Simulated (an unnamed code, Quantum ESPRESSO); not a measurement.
# TlBr (Pm-3m): Raman and infrared activity, part 2 of 3

Which lines does TlBr (Pm-3m) show in Raman and infrared spectra?

Quantum ESPRESSO 8.0 development, patched; DFT LDA, scalar-relativistic, plane waves, PseudoDojo norm-conserving pseudopotentials.

So far. Step 2 (A first look): A gap of 1.7 eV opens on this mesh, so the crystal is taken as an insulator; the start stands at -2.6 GPa. Step 4 (Self-consistent run for the response): The cell stands at -0.016 GPa, close enough for phonons. The relaxed cell has a = 3.839 Å (conventional setting).

**5. Linear response at Γ**

At q = 0 one unit cell holds all displacements; symmetry groups them into irreducible representations that are solved one by one. The response to a field gives ε∞ and the Born charges, which polar modes need. Third-order response adds the Raman tensors.

Input file ph.in:

```
phonons
&INPUTPH
  prefix = 'x'
  outdir = './tmp'
  fildyn = 'g.dyn'
  tr2_ph = 1.0d-18
  epsil  = .true.
  lraman = .true.
  elop   = .true.
/
0.000000000000 0.000000000000 0.000000000000
```

The run is started by

```bash
> OMP_NUM_THREADS=1 mpirun -n 2 ph.x -nk 2 -in ph.in > ph.out
```

Log:

```text
[banners, grids, parts of the stress and lines that vanish by symmetry left out]
[banner, memory and clock lines left out]
Program PHONON v.8.0dev

     Dynamical matrices for q-points given in input
     (   1q-points):
       N         xq(1)         xq(2)         xq(3)
       1   0.000000000   0.000000000   0.000000000

     ./tmp/x.save/

     IMPORTANT: XC functional enforced from input :
     Exchange-correlation= PW
                           (   1   4   0   0   0   0   0)
     Any further DFT definition will be discarded
     Please, verify this is what you really want

     G-vector sticks info

     Reading collected, re-writing distributed wavefunctions in ./tmp/

     Number and degeneracy of irreps per q-point
       N         xq(1)         xq(2)         xq(3)   N irreps
       1   0.000000000   0.000000000   0.000000000       2
        3   3

     Calculation of q =    0.0000000   0.0000000   0.0000000

     phonons

     bravais-lattice index     =            1
     lattice parameter (alat)  =       7.2539  a.u.
     unit-cell volume          =     381.6909 (a.u.)^3
     number of atoms/cell      =            2
     number of atomic types    =            2
     kinetic-energy cut-off    =      62.0000  Ry
     charge density cut-off    =     248.0000  Ry
     convergence threshold     =      1.0E-18
     beta                      =       0.7000
     number of iterations used =            4
     Exchange-correlation= PW
                           (   1   4   0   0   0   0   0)

     celldm(1)=    7.25388  celldm(2)=    0.00000  celldm(3)=    0.00000
     celldm(4)=    0.00000  celldm(5)=    0.00000  celldm(6)=    0.00000

     crystal axes: (cart. coord. in units of alat)
               a(1) = (  1.0000  0.0000  0.0000 )
               a(2) = (  0.0000  1.0000  0.0000 )
               a(3) = (  0.0000  0.0000  1.0000 )

     reciprocal axes: (cart. coord. in units 2 pi/alat)
               b(1) = (  1.0000  0.0000  0.0000 )
               b(2) = (  0.0000  1.0000  0.0000 )
               b(3) = (  0.0000  0.0000  1.0000 )

     Atoms inside the unit cell:

     Cartesian axes

     site n.  atom      mass           positions (alat units)
        1  Tl    204.3800   tau(    1) = (    0.00000    0.00000    0.00000  )
        2  Br     79.9040   tau(    2) = (    0.50000    0.50000    0.50000  )

     Computing dynamical matrix for
                    q = (   0.0000000   0.0000000   0.0000000 )

     49 Sym.Ops. (with q -> -q+G )

     G cutoff =  330.5469  (  25269 G-vectors)     FFT grid: ( 40, 40, 40)
     number of k points=    20
                       cart. coord. in units 2pi/alat
        k(    1) = (   0.0000000   0.0000000   0.0000000), wk =   0.0092593
        k(    2) = (   0.0000000   0.0000000   0.1666667), wk =   0.0555556
        k(    3) = (   0.0000000   0.0000000   0.3333333), wk =   0.0555556
        [... further k-points left out ...]

     PseudoPot. # 1 for Tl read from file:
     ./pseudo/Tl.upf
     Pseudo is Norm-conserving + core correction, Zval = 13.0

     PseudoPot. # 2 for Br read from file:
     ./pseudo/Br.upf
     Pseudo is Norm-conserving + core correction, Zval =  7.0

     Mode symmetry, O_h (m-3m)  point group:

     Electric field:
     Dielectric constant
     Born effective charges as d Force / d E
     Raman tensor
     Electro-optic tensor

     Atomic displacements:
     There are    2 irreducible representations

     Representation     1      3 modes -  To be done

     Representation     2      3 modes -  To be done

     Alpha used in Ewald sum =   2.4000

     Electric Fields Calculation

     The passes end when |ddv_scf|^2 is under  8.7E-20 (on this mesh; tr2_ph alone asks  1.0E-18)

      iter #   1   av.it.:   7.3
      thresh= 1.000E-02 alpha_mix =  0.700 |ddv_scf|^2 =  4.320E-07

      [... iterations left out ...]
      iter #   8   av.it.:  12.7
      thresh= 7.603E-10 alpha_mix =  0.700 |ddv_scf|^2 =  6.334E-20

     End of electric fields calculation

          Dielectric constant in cartesian axis

          (       7.764170064       0.000000000       0.000000000 )
          (       0.000000000       7.764170064       0.000000000 )
          (       0.000000000       0.000000000       7.764170064 )

          Effective charges (d Force / dE) in cartesian axis without acoustic sum rule applied (asr)

           atom    1  Tl    Mean Z*:        2.18639
      Ex  (        2.18639        0.00000        0.00000 )
      Ey  (        0.00000        2.18639        0.00000 )
      Ez  (        0.00000        0.00000        2.18639 )
           atom    2  Br    Mean Z*:       -2.23148
      Ex  (       -2.23148        0.00000        0.00000 )
      Ey  (        0.00000       -2.23148        0.00000 )
      Ez  (        0.00000        0.00000       -2.23148 )

          Effective charges Sum: Mean:       -0.04509
             -0.04509        0.00000        0.00000
              0.00000       -0.04509        0.00000
              0.00000        0.00000       -0.04509

          Effective charges (d Force / dE) in cartesian axis with asr applied:
           atom    1  Tl    Mean Z*:        2.20894
      E*x (        2.20894        0.00000        0.00000 )
      E*y (        0.00000        2.20894        0.00000 )
      E*z (        0.00000        0.00000        2.20894 )
           atom    2  Br    Mean Z*:       -2.20894
      E*x (       -2.20894        0.00000        0.00000 )
      E*y (        0.00000       -2.20894        0.00000 )
      E*z (        0.00000        0.00000       -2.20894 )

     Calling punch_plot_e
     Writing on file  drho

     Computing Pc [DH,Drho] |psi>

     Derivative coefficient:  0.001000    Threshold: 1.00E-12
     Message from routine dhdrhopsi:
     some bands at k + dk did not converge to eth_ns: the Raman tensors may be inaccurate, compare with a run at another eth_ns or dek
     Non-scf  u_k: avg # of iterations = 18.6
     Non-scf Du_k: avg # of iterations = 30.7

          Dielectric constant from finite-differences

          (       7.763530477       0.000000000       0.000000000 )
          (       0.000000000       7.763530477       0.000000000 )
          (       0.000000000       0.000000000       7.763530477 )

              Electro-optic tensor is defined as
            the derivative of the dielectric tensor
              with respect to one electric field
                 units are Rydberg a.u.

            to obtain the static chi^2 multiply by 1/2

            to convert to pm/Volt multiply per 2.7502

          Electro-optic tensor in cartesian axis:

          (       0.000000000       0.000000000       0.000000000 )
          (       0.000000000       0.000000000      -0.000000000 )
          (       0.000000000      -0.000000000       0.000000000 )

          (       0.000000000       0.000000000       0.000000000 )
          (       0.000000000       0.000000000       0.000000000 )
          (      -0.000000000       0.000000000       0.000000000 )

          (       0.000000000       0.000000000       0.000000000 )
          (      -0.000000000       0.000000000       0.000000000 )
          (       0.000000000       0.000000000       0.000000000 )

          Electro-optic tensor: contribution #   1

          (       0.000000000       0.000000000       0.000000000 )
          (       0.000000000       0.000000000       0.000000000 )
          (       0.000000000       0.000000000       0.000000000 )

          (       0.000000000       0.000000000       0.000000000 )
          (       0.000000000       0.000000000       0.000000000 )
          (       0.000000000       0.000000000       0.000000000 )

          (       0.000000000       0.000000000       0.000000000 )
          (       0.000000000       0.000000000       0.000000000 )
          (       0.000000000       0.000000000       0.000000000 )

          Electro-optic tensor: contribution #   2

          (       0.000000000       0.000000000       0.000000000 )
          (       0.000000000       0.000000000      -0.000000000 )
          (       0.000000000       0.000000000       0.000000000 )

          (       0.000000000       0.000000000       0.000000000 )
          (       0.000000000       0.000000000       0.000000000 )
          (       0.000000000       0.000000000       0.000000000 )

          (       0.000000000      -0.000000000       0.000000000 )
          (      -0.000000000       0.000000000       0.000000000 )
          (       0.000000000       0.000000000       0.000000000 )

     Computing Second order response

      iter #   1   av.it.:   9.0
      thresh= 1.000E-02 alpha_mix =  0.700 |ddv_scf|^2 =  8.369E-06

      [... iterations left out ...]
      iter #  11   av.it.:  12.5
      thresh= 5.342E-11 alpha_mix =  0.700 |ddv_scf|^2 =  1.362E-20

          Raman tensor (au^-1) in cartesian axis

           atom      1
          (       0.000000000       0.000000000       0.000000000 )
          (       0.000000000       0.000000000       0.000000000 )
          (       0.000000000       0.000000000       0.000000000 )

          (       0.000000000       0.000000000       0.000000000 )
          (       0.000000000       0.000000000       0.000000000 )
          (       0.000000000       0.000000000       0.000000000 )

          (       0.000000000       0.000000000       0.000000000 )
          (       0.000000000       0.000000000       0.000000000 )
          (       0.000000000       0.000000000       0.000000000 )

           atom      2
          (       0.000000000       0.000000000       0.000000000 )
          (       0.000000000       0.000000000       0.000000000 )
          (       0.000000000       0.000000000       0.000000000 )

          (       0.000000000       0.000000000      -0.000000000 )
          (       0.000000000       0.000000000       0.000000000 )
          (      -0.000000000       0.000000000       0.000000000 )

          (       0.000000000      -0.000000000       0.000000000 )
          (      -0.000000000       0.000000000       0.000000000 )
          (       0.000000000       0.000000000       0.000000000 )

     Raman tensor (A^2)

     atom #    1    pol.  1
      0.000000000000E+00      0.000000000000E+00      0.000000000000E+00
      0.000000000000E+00      0.000000000000E+00      0.000000000000E+00
      0.000000000000E+00      0.000000000000E+00      0.000000000000E+00
     atom #    1    pol.  2
      0.000000000000E+00      0.000000000000E+00      0.450281921976E-21
      0.000000000000E+00      0.000000000000E+00      0.000000000000E+00
[...]
atom #    1    pol.  3
[...]
atom #    2    pol.  1
[...]
atom #    2    pol.  2
[...]
atom #    2    pol.  3
[...]
0.000000000000E+00      0.000000000000E+00      0.000000000000E+00

     Representation #   1 modes #   1   2   3

     Self-consistent Calculation

     The passes end when |ddv_scf|^2 is under  8.7E-20 (on this mesh; tr2_ph alone asks  1.0E-18)

      iter #   1   av.it.:   6.3
      thresh= 1.000E-02 alpha_mix =  0.700 |ddv_scf|^2 =  2.414E-07

      [... iterations left out ...]
      iter #   9   av.it.:  12.2
      thresh= 3.594E-11 alpha_mix =  0.700 |ddv_scf|^2 =  6.235E-21

     End of self-consistent calculation

     Convergence has been achieved

     Representation #   2 modes #   4   5   6

     Self-consistent Calculation

     The passes end when |ddv_scf|^2 is under  8.7E-20 (on this mesh; tr2_ph alone asks  1.0E-18)

      iter #   1   av.it.:   8.1
      thresh= 1.000E-02 alpha_mix =  0.700 |ddv_scf|^2 =  2.866E-06

      [... iterations left out ...]
      iter #   9   av.it.:  12.2
      thresh= 7.332E-11 alpha_mix =  0.700 |ddv_scf|^2 =  4.094E-20

     End of self-consistent calculation

     Convergence has been achieved

     Number of q in the star =    1
     List of q in the star:
          1   0.000000000   0.000000000   0.000000000

          Dielectric constant in cartesian axis

          (       7.764170064       0.000000000       0.000000000 )
          (       0.000000000       7.764170064       0.000000000 )
          (       0.000000000       0.000000000       7.764170064 )

          Effective charges (d Force / dE) in cartesian axis without acoustic sum rule applied (asr)

           atom    1  Tl    Mean Z*:        2.18639
      Ex  (        2.18639        0.00000        0.00000 )
      Ey  (        0.00000        2.18639        0.00000 )
      Ez  (        0.00000        0.00000        2.18639 )
           atom    2  Br    Mean Z*:       -2.23148
      Ex  (       -2.23148        0.00000        0.00000 )
      Ey  (        0.00000       -2.23148        0.00000 )
      Ez  (        0.00000        0.00000       -2.23148 )

          Effective charges Sum: Mean:       -0.04509
             -0.04509        0.00000        0.00000
              0.00000       -0.04509        0.00000
              0.00000        0.00000       -0.04509

          Effective charges (d Force / dE) in cartesian axis with asr applied:
           atom    1  Tl    Mean Z*:        2.20894
      E*x (        2.20894        0.00000        0.00000 )
      E*y (        0.00000        2.20894        0.00000 )
      E*z (        0.00000        0.00000        2.20894 )
           atom    2  Br    Mean Z*:       -2.20894
      E*x (       -2.20894        0.00000        0.00000 )
      E*y (        0.00000       -2.20894        0.00000 )
      E*z (        0.00000        0.00000       -2.20894 )

     Diagonalizing the dynamical matrix

     q = (    0.000000000   0.000000000   0.000000000 )

 **************************************************************************
     freq (    1) =      -0.032225 [THz] =      -1.074903 [cm-1]
     freq (    2) =      -0.032225 [THz] =      -1.074903 [cm-1]
     freq (    3) =      -0.032225 [THz] =      -1.074903 [cm-1]
     freq (    4) =       1.413758 [THz] =      47.157901 [cm-1]
     freq (    5) =       1.413758 [THz] =      47.157901 [cm-1]
     freq (    6) =       1.413758 [THz] =      47.157901 [cm-1]
 **************************************************************************

     Mode symmetry, O_h (m-3m)  point group:

     freq (   1-   3) =         -1.1  [cm-1]   --> T_1u G_15  G_4- I
     freq (   4-   6) =         47.2  [cm-1]   --> T_1u G_15  G_4- I
```

Numbers from this step:

```yaml
miss_of_the_charge_sum_rule: 0.04509 e
largest_acoustic_frequency_at_the_zone_centre_before_the_sum_rule: -1.07 cm⁻¹
highest_optical_zone_centre_mode_no_lo_to_term: 47.16 cm⁻¹
lowest_optical_zone_centre_mode: 47.16 cm⁻¹
mean_high_frequency_dielectric_constant: 7.764
largest_born_charge_in_size_third_of_the_trace: 2.232 e
```

Born charge (rows field, columns displacement), before the sum rule (e), principal values of the symmetric part by kind of site:

```
atom  atoms with these values    low  middle   high   mean
 Tl1                        1   2.19    2.19   2.19   2.19
 Br2                        1  -2.23   -2.23  -2.23  -2.23
```

In full for Br2:

```
-2.23  0.00  0.00
 0.00 -2.23  0.00
 0.00  0.00 -2.23
```

High-frequency dielectric tensor:

```
7.76 0.00 0.00
0.00 7.76 0.00
0.00 0.00 7.76
```

The acoustic modes at Γ come out as far as 1.1 cm⁻¹ from zero, where they should vanish, a small numerical error; the Born charges miss their sum rule by 0.045 e, which is fair.

**6. Zone-centre analysis**

A rigid shift of the crystal must cost nothing, but grids and finite bases break this; the acoustic sum rule is imposed before the matrix is diagonalised again. With Born charges the intensities follow, and the static dielectric tensor.

Input file dynmat.in:

```
&INPUT
  fildyn = 'g.dyn'
  asr    = 'simple'
  fileig = 'dynmat.eig'
  lperm  = .true.
/
```

The run is started by

```bash
> dynmat.x -in dynmat.in > dynmat.out
```

Log:

```text
[banner, memory and clock lines left out]
Program DYNMAT v.8.0dev

     Reading Dynamical Matrix from file g.dyn
     ...Force constants read
     ...epsilon and Z* read
     ...Raman cross sections read
     A direction for q was not specified:TO-LO splitting will be absent

     Polarizability (A^3 units)
     multiply by 0.307246 for Clausius-Mossotti correction (not under assume_isolated = 'mt')
        30.445270    0.000000    0.000000
         0.000000   30.445270    0.000000
         0.000000    0.000000   30.445270

     IR activities are in (D/A)^2/amu units

# mode   [cm-1]    [THz]      IR
    1     -0.00   -0.0000    0.0000
    2     -0.00   -0.0000    0.0000
    3     -0.00   -0.0000    0.0000
    4     47.16    1.4138    1.9597
    5     47.16    1.4138    1.9597
    6     47.16    1.4138    1.9597

Electronic dielectric permittivity tensor (relative, adimensional)
         7.764170    0.000000    0.000000
         0.000000    7.764170    0.000000
         0.000000    0.000000    7.764170

 ... with zone-center polar mode contributions
        40.991368    0.000000    0.000000
         0.000000   40.991368    0.000000
         0.000000    0.000000   40.991368
```

Numbers from this step:

- mean static dielectric constant: 40.99

Unit eigenvectors of the mass-weighted matrix after the sum rule; no LO-TO term. The modes at Γ (shares of kinetic energy by element, %):

```
mode  frequency (cm⁻¹)  symmetry  Tl %  Br %
   1               0.0  acoustic    72    28
   2               0.0  acoustic    72    28
   3               0.0  acoustic    72    28
   4              47.2       T1u    28    72
   5              47.2       T1u    28    72
   6              47.2       T1u    28    72
```

Displacements in mode 5 (47.2 cm⁻¹), the largest set to 1:
```
Tl1  0.00  0.00 -0.39
Br2  0.00  0.00  1.00
```

Degenerate modes summed, no LO-TO term. Infrared lines, with heights relative to the strongest:

```
position (cm⁻¹)  lines merged  label  IR intensity, relative
             47             3    T1u                     100
```

Static dielectric tensor (ions relaxed, fixed cell):

```
40.99  0.00  0.00
 0.00 40.99  0.00
 0.00  0.00 40.99
```

The rule moves no optical mode by more than 0.1 cm⁻¹.

**7. Sum rules set otherwise: a sum rule for molecules or wires on a crystal**

This rule also removes rotations, which suits wires and not a crystal; it is tried to see the harm.

Input file dynmat.in:

```
&INPUT
  fildyn = 'g.dyn'
  asr    = 'one-dim'
  fileig = 'dynmat.eig'
  lperm  = .true.
/
```

The run is started by

```bash
> dynmat.x -in dynmat.in > dynmat.out
```

Log:

```text
[banner, memory and clock lines left out]
Program DYNMAT v.8.0dev

     Reading Dynamical Matrix from file g.dyn
     ...Force constants read
     ...epsilon and Z* read
     ...Raman cross sections read
asr rotation axis in 1D system=    3
     Acoustic Sum Rule: || Z*(ASR) - Z*(orig)|| =    5.521994E-02
     Acoustic Sum Rule: ||dyn(ASR) - dyn(orig)||=    1.932650E-02
     Message from routine dynmat:
     WARNING: the charges keep any dipole. Ignore the strengths of the modes set to zero; with q typed a rigid rotation may get a frequency
     A direction for q was not specified:TO-LO splitting will be absent

     Polarizability (A^3 units)
     multiply by 0.307246 for Clausius-Mossotti correction (not under assume_isolated = 'mt')
        30.445270    0.000000    0.000000
         0.000000   30.445270    0.000000
         0.000000    0.000000   30.445270

     IR activities are in (D/A)^2/amu units

# mode   [cm-1]    [THz]      IR
    1     -0.00   -0.0000    0.0005
    2     -0.00   -0.0000    0.4016
    3     -0.00   -0.0000    0.0031
    4      0.00    0.0000    1.5544
    5     47.14    1.4133    1.9597
    6     47.14    1.4133    1.9597

Electronic dielectric permittivity tensor (relative, adimensional)
         7.764170    0.000000    0.000000
         0.000000    7.764170    0.000000
         0.000000    0.000000    7.764170

 ... with zone-center polar mode contributions
        24.388454   16.624284   -0.000000
        16.624284   24.388454   -0.000000
        -0.000000   -0.000000   41.012739
```

The run ended normally, but on settings that are not sound.

The fault: a sum rule for molecules or wires on a crystal; 1 optical mode is projected out to zero frequency, as if it were a rotation, and the static dielectric tensor is spoilt.

For a crystal the rule has to be 'simple' or 'crystal'.

Zone-centre frequencies as printed; negative means imaginary. Modes:

```
mode  frequency (cm⁻¹)
   1                 0
   2                 0
   3                 0
   4                 0
   5             47.14
   6             47.14
```

(Continued in part 3 of 3.)

[Host names and launcher messages were left out of these logs when they were recorded.]

[Logs are printed without paths, hosts, clocks, repeated set-up lines and the standing remarks that a program may print on its own settings, such as how far it seeks lower states.]

[Hosts, paths, dates, database ids (printed as entryN), source tags and the programs' standing remarks are cut or masked in the printed files.]
